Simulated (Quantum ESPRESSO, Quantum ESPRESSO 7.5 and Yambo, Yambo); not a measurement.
## RbCl (Fm-3m): a self-consistent loop beyond G0W0, cycle by cycle

Wanted: G0W0 and self-consistent gaps of RbCl (Fm-3m).

Method: PBE and many-body steps on it, plane waves, in Quantum ESPRESSO 7.5 and Yambo 5.3.0.

This is a report of a sequence of runs, with most program output left out.

## 1. The structure

The structure is cubic, space group Fm-3m (No. 225). The conventional cell has a = 6.579 Å, b = 6.579 Å, c = 6.579 Å, α = 90.00°, β = 90.00°, γ = 90.00°. Nearest to Rb lie 6 Cl at 3.29 Å. Cl has 6 Rb at 3.29 Å nearest. Farther neighbours and most contacts between anions are not listed.

The cell and positions come from the Crystallography Open Database and are kept as given unless a step says otherwise.

## 2. Empty states on the mesh, 4×4×4 mesh, 112 bands

This step: Quantum ESPRESSO 7.5; DFT, PBE, plane waves, norm-conserving pseudopotentials.

The sums over transitions need many empty states on a uniform mesh; this step solves for them.

pw.in

```
&control
  calculation = 'nscf'
  prefix = 'x'
  outdir = 'o'
  pseudo_dir = 'pseudo'
/
&system
  ibrav = 0
  nat = 2
  ntyp = 2
  ecutwfc = 50.0
  nbnd = 112
  force_symmorphic = .true.
/
&electrons
  conv_thr = 1e-9
  electron_maxstep = 80
  diago_full_acc = .true.
  diago_thr_init = 5e-6
/
ATOMIC_SPECIES
  Rb 85.468 Rb.upf
  Cl 35.45 Cl.upf
CELL_PARAMETERS angstrom
  -0.0000000000 3.2895000000 3.2895000000
  3.2895000000 -0.0000000000 3.2895000000
  3.2895000000 3.2895000000 -0.0000000000
ATOMIC_POSITIONS crystal
  Rb 0.0000000000 0.0000000000 0.0000000000
  Cl 0.5000000000 0.5000000000 0.5000000000
K_POINTS automatic
  4 4 4 0 0 0
```

On the command line:

```sh
$ OMP_NUM_THREADS=1 mpirun -n 4 pw.x -nk 4 -in pw.in > pw.out
```

Elapsed: 6 s, on 4 MPI ranks of Arm Neoverse V1, shared host; peak memory 0.3 GiB; 24 s of CPU time.

This step gave:

```yaml
gap: 5.003 eV
k_of_the_valence_top: 0, 0, 0
k_of_the_conduction_bottom: 0, 0, 0
least_direct_gap: 5.003 eV
k_points_computed: 8
lowest_point_of_the_top_converged_band_above_the_valence_top: 68.3389 eV
```

On this mesh the gap is 5.003 eV.

The density comes from a self-consistent run that is not shown.

## 3. Conversion and set-up

This step: Yambo 5.3.0; conversion and set-up on PBE, plane waves, norm-conserving pseudopotentials.

The states are converted to the many-body program's format and the q mesh is built.

On the command line:

```sh
$ (cd o/x.save; p2y > p2y.log; mv SAVE ../..); yambo > setup.log
```

## 4. G0W0

G0W0 replaces the xc potential by the self-energy, built once from these orbitals. Only a window of levels is corrected, while the sums run over the empty bands that the input names.

This step: G0W0 on PBE, plane waves, norm-conserving pseudopotentials.

gw1.in

```
HF_and_locXC
gw0
dyson
ppa
em1d
rim_cut
RandQpts= 1000000
RandGvec= 1 RL
EXXRLvcs= 50 Ry
VXCRLvcs= 200 Ry
Chimod= "HARTREE"
% BndsRnXp
 1 | 112 |
%
NGsBlkXp= 9 Ry
% LongDrXp
 1 | 1 | 1 |
%
% GbndRnge
 1 | 112 |
%
DysSolver= "n"
ExtendOut
PPAPntXp= 27.21138 eV
% QPkrange
 1 | 1 | 7 | 10 |
%
```

On the command line:

```sh
$ OMP_NUM_THREADS=1 mpirun -n 4 yambo -F gw1.in -J gw1 -C gw1 > gw1.log
```

Numbers from this step:

* G0W0 gap on the points computed: 7.729 eV
* starting gap on the mesh: 5.003 eV
* k of the valence top: 0, 0, 0
* k of the conduction bottom: 0, 0, 0
* least direct G0W0 gap on the computed points: 7.729 eV
* Z at the valence top: 0.8109
* Z at the conduction bottom: 0.8814

The gap on the mesh goes from 5.00 eV to 7.73 eV, a correction of +2.73 eV.

## 5. evGW0, cycle 1

This step: evGW0 on PBE, plane waves, norm-conserving pseudopotentials.

gw3.in, as its differences from gw1.in of step 4:

```diff
@@ -25,3 +25,4 @@
 % QPkrange
- 1 | 1 | 7 | 10 |
+ 1 | 8 | 2 | 12 |
 %
+GfnQPdb= "E < ./gw2/ndb.QP"
```

On the command line:

```sh
$ OMP_NUM_THREADS=1 mpirun -n 4 yambo -F gw3.in -J gw3,gw1_W -C gw3 > gw3.log
```

This step gave:

| Item | Value |
| --- | --- |
| quasiparticle gap on the mesh | 7.909 eV |
| gap of the density functional on the mesh | 5.003 eV |
| k of the valence top | 0, 0, 0 |
| k of the conduction bottom | 0, 0, 0 |
| least direct quasiparticle gap on the computed points | 7.909 eV |
| Z at the valence top | 0.8166 |
| Z at the conduction bottom | 0.9025 |

Against G0W0 in Yambo (4×4×4 mesh, 112 bands, screening to 122.5 eV, Godby-Needs plasmon pole), the gap moves by +0.180 eV.

The program's own table gives 8.174 eV, which is too large where the input levels are shifted: this version takes Σc at the unshifted level E₀, yet steps from the shifted one. The value above is the Newton step from E₀, E₀ + Z(Σc + Σx − Vxc), rebuilt from the printed columns.

## 6. evGW0, cycle 2

The corrected levels of the last cycle go back in.

gw4.in, as its differences from gw3.in of step 5:

```diff
@@ -27,2 +27,2 @@
 %
-GfnQPdb= "E < ./gw2/ndb.QP"
+GfnQPdb= "E < ./gw3_fix/ndb.QP"
```

On the command line:

```sh
$ OMP_NUM_THREADS=1 mpirun -n 4 yambo -F gw4.in -J gw4,gw1_W -C gw4 > gw4.log
```

This step gave:

```yaml
quasiparticle_gap_on_the_mesh: 7.922 eV
gap_of_the_density_functional_on_the_mesh: 5.003 eV
k_of_the_valence_top: 0, 0, 0
k_of_the_conduction_bottom: 0, 0, 0
least_direct_quasiparticle_gap_on_the_computed_points: 7.922 eV
```

Against the cycle before, the gap moves by +0.013 eV.

The program's own table gives 8.201 eV, which is too large where the input levels are shifted: this version takes Σc at the unshifted level E₀, yet steps from the shifted one. The value above is the Newton step from E₀, E₀ + Z(Σc + Σx − Vxc), rebuilt from the printed columns.

## 7. evGW0, cycle 3

gw5.in, as its differences from gw4.in of step 6:

```diff
@@ -27,2 +27,2 @@
 %
-GfnQPdb= "E < ./gw3_fix/ndb.QP"
+GfnQPdb= "E < ./gw4_fix/ndb.QP"
```

On the command line:

```sh
$ OMP_NUM_THREADS=1 mpirun -n 4 yambo -F gw5.in -J gw5,gw1_W -C gw5 > gw5.log
```

Numbers from this step:

* quasiparticle gap on the mesh: 7.922 eV
* gap of the density functional on the mesh: 5.003 eV
* k of the valence top: 0, 0, 0
* k of the conduction bottom: 0, 0, 0
* least direct quasiparticle gap on the computed points: 7.922 eV

Against the cycle before, the gap moves by +0.001 eV.

The program's own table gives 8.202 eV, which is too large where the input levels are shifted: this version takes Σc at the unshifted level E₀, yet steps from the shifted one. The value above is the Newton step from E₀, E₀ + Z(Σc + Σx − Vxc), rebuilt from the printed columns.

## 8. evGW, cycle 1

This step: evGW on PBE, plane waves, norm-conserving pseudopotentials.

gw6.in, as its differences from gw5.in of step 7:

```diff
@@ -27,2 +27,3 @@
 %
-GfnQPdb= "E < ./gw4_fix/ndb.QP"
+GfnQPdb= "E < ./gw2/ndb.QP"
+XfnQPdb= "E < ./gw2/ndb.QP"
```

On the command line:

```sh
$ OMP_NUM_THREADS=1 mpirun -n 4 yambo -F gw6.in -J gw6 -C gw6 > gw6.log
```

Numbers from this step:

| Item | Value |
| --- | --- |
| quasiparticle gap on the mesh | 8.480 eV |
| gap of the density functional on the mesh | 5.003 eV |
| k of the valence top | 0, 0, 0 |
| k of the conduction bottom | 0, 0, 0 |
| least direct quasiparticle gap on the computed points | 8.480 eV |

Against G0W0 in Yambo (4×4×4 mesh, 112 bands, screening to 122.5 eV, Godby-Needs plasmon pole), the gap moves by +0.752 eV.

The program's own table gives 8.696 eV, which is too large where the input levels are shifted: this version takes Σc at the unshifted level E₀, yet steps from the shifted one. The value above is the Newton step from E₀, E₀ + Z(Σc + Σx − Vxc), rebuilt from the printed columns.

## 9. evGW, cycle 2

gw7.in, as its differences from gw6.in of step 8:

```diff
@@ -27,3 +27,3 @@
 %
-GfnQPdb= "E < ./gw2/ndb.QP"
-XfnQPdb= "E < ./gw2/ndb.QP"
+GfnQPdb= "E < ./gw6_fix/ndb.QP"
+XfnQPdb= "E < ./gw6_fix/ndb.QP"
```

On the command line:

```sh
$ OMP_NUM_THREADS=1 mpirun -n 4 yambo -F gw7.in -J gw7 -C gw7 > gw7.log
```

Numbers from this step:

- quasiparticle gap on the mesh: 8.666 eV
- gap of the density functional on the mesh: 5.003 eV
- k of the valence top: 0, 0, 0
- k of the conduction bottom: 0, 0, 0
- least direct quasiparticle gap on the computed points: 8.666 eV

Against the cycle before, the gap moves by +0.186 eV.

The program's own table gives 8.916 eV, which is too large where the input levels are shifted: this version takes Σc at the unshifted level E₀, yet steps from the shifted one. The value above is the Newton step from E₀, E₀ + Z(Σc + Σx − Vxc), rebuilt from the printed columns.

## 10. evGW, cycle 3

gw8.in, as its differences from gw7.in of step 9:

```diff
@@ -27,3 +27,3 @@
 %
-GfnQPdb= "E < ./gw6_fix/ndb.QP"
-XfnQPdb= "E < ./gw6_fix/ndb.QP"
+GfnQPdb= "E < ./gw7_fix/ndb.QP"
+XfnQPdb= "E < ./gw7_fix/ndb.QP"
```

On the command line:

```sh
$ OMP_NUM_THREADS=1 mpirun -n 4 yambo -F gw8.in -J gw8 -C gw8 > gw8.log
```

This step gave:

| Property | Result |
| --- | --- |
| quasiparticle gap on the mesh | 8.716 eV |
| gap of the density functional on the mesh | 5.003 eV |
| k of the valence top | 0, 0, 0 |
| k of the conduction bottom | 0, 0, 0 |
| least direct quasiparticle gap on the computed points | 8.716 eV |

Against the cycle before, the gap moves by +0.050 eV.

The program's own table gives 8.973 eV, which is too large where the input levels are shifted: this version takes Σc at the unshifted level E₀, yet steps from the shifted one. The value above is the Newton step from E₀, E₀ + Z(Σc + Σx − Vxc), rebuilt from the printed columns.

## 11. evGW, cycle 4

gw9.in, as its differences from gw8.in of step 10:

```diff
@@ -27,3 +27,3 @@
 %
-GfnQPdb= "E < ./gw7_fix/ndb.QP"
-XfnQPdb= "E < ./gw7_fix/ndb.QP"
+GfnQPdb= "E < ./gw8_fix/ndb.QP"
+XfnQPdb= "E < ./gw8_fix/ndb.QP"
```

On the command line:

```sh
$ OMP_NUM_THREADS=1 mpirun -n 4 yambo -F gw9.in -J gw9 -C gw9 > gw9.log
```

This step gave:

```
quasiparticle gap on the mesh                         : 8.712 eV
gap of the density functional on the mesh             : 5.003 eV
k of the valence top                                  : 0, 0, 0
k of the conduction bottom                            : 0, 0, 0
least direct quasiparticle gap on the computed points : 8.712 eV
```

Against the cycle before, the gap moves by −0.004 eV.

The program's own table gives 8.972 eV, which is too large where the input levels are shifted: this version takes Σc at the unshifted level E₀, yet steps from the shifted one. The value above is the Newton step from E₀, E₀ + Z(Σc + Σx − Vxc), rebuilt from the printed columns.

## 12. The runs together

```
           run   mesh  bands  screening cutoff (eV)  DFT gap (eV)  gap on the mesh (eV)  direct (eV)
          G0W0  4×4×4    112                  122.5         5.003                 7.729        7.729
evGW0, cycle 1  4×4×4    112                  122.5         5.003                 7.909        7.909
evGW0, cycle 2  4×4×4    112                  122.5         5.003                 7.922        7.922
evGW0, cycle 3  4×4×4    112                  122.5         5.003                 7.922        7.922
 evGW, cycle 1  4×4×4    112                  122.5         5.003                 8.480        8.480
 evGW, cycle 2  4×4×4    112                  122.5         5.003                 8.666        8.666
 evGW, cycle 3  4×4×4    112                  122.5         5.003                 8.716        8.716
 evGW, cycle 4  4×4×4    112                  122.5         5.003                 8.712        8.712
```

## 13. Summary of results

| Property | Result |
| --- | --- |
| G0W0 | 7.729 eV |
| evGW0, cycle 1 | 7.909 eV |
| evGW0, cycle 2 | 7.922 eV |
| evGW0, cycle 3 | 7.922 eV |
| evGW, cycle 1 | 8.480 eV |
| evGW, cycle 2 | 8.666 eV |
| evGW, cycle 3 | 8.716 eV |
| evGW, cycle 4 | 8.712 eV |
| known limits | not at the basis limit; no spin-orbit coupling |

In words: evGW0 ends at 7.92 eV, +0.19 eV from G0W0, after 3 cycles; the last moved the gap by 0.001 eV. evGW ends at 8.71 eV, +0.98 eV from G0W0, after 4 cycles; the last moved the gap by 0.004 eV. Bands and cutoff are finite, so the gap is not at the basis limit. The miss can reach some tenths of an eV and take either sign; the mesh is an error of its own. The many-body steps are scalar-relativistic: spin-orbit coupling is not in them.

[Paths, hosts, dates, memory and timing lines, banners, echoed tables and standing remarks are left out of the program output.]

[Logs are printed without paths, hosts, clocks, repeated set-up lines and the standing remarks that a program may print on its own settings, such as how far it seeks lower states.]

[Runs of the session that timed out or met a known fault of the program may be left out.]

[Hosts, paths, dates, database ids (printed as entryN), source tags and the programs' standing remarks are cut or masked in the printed files.]
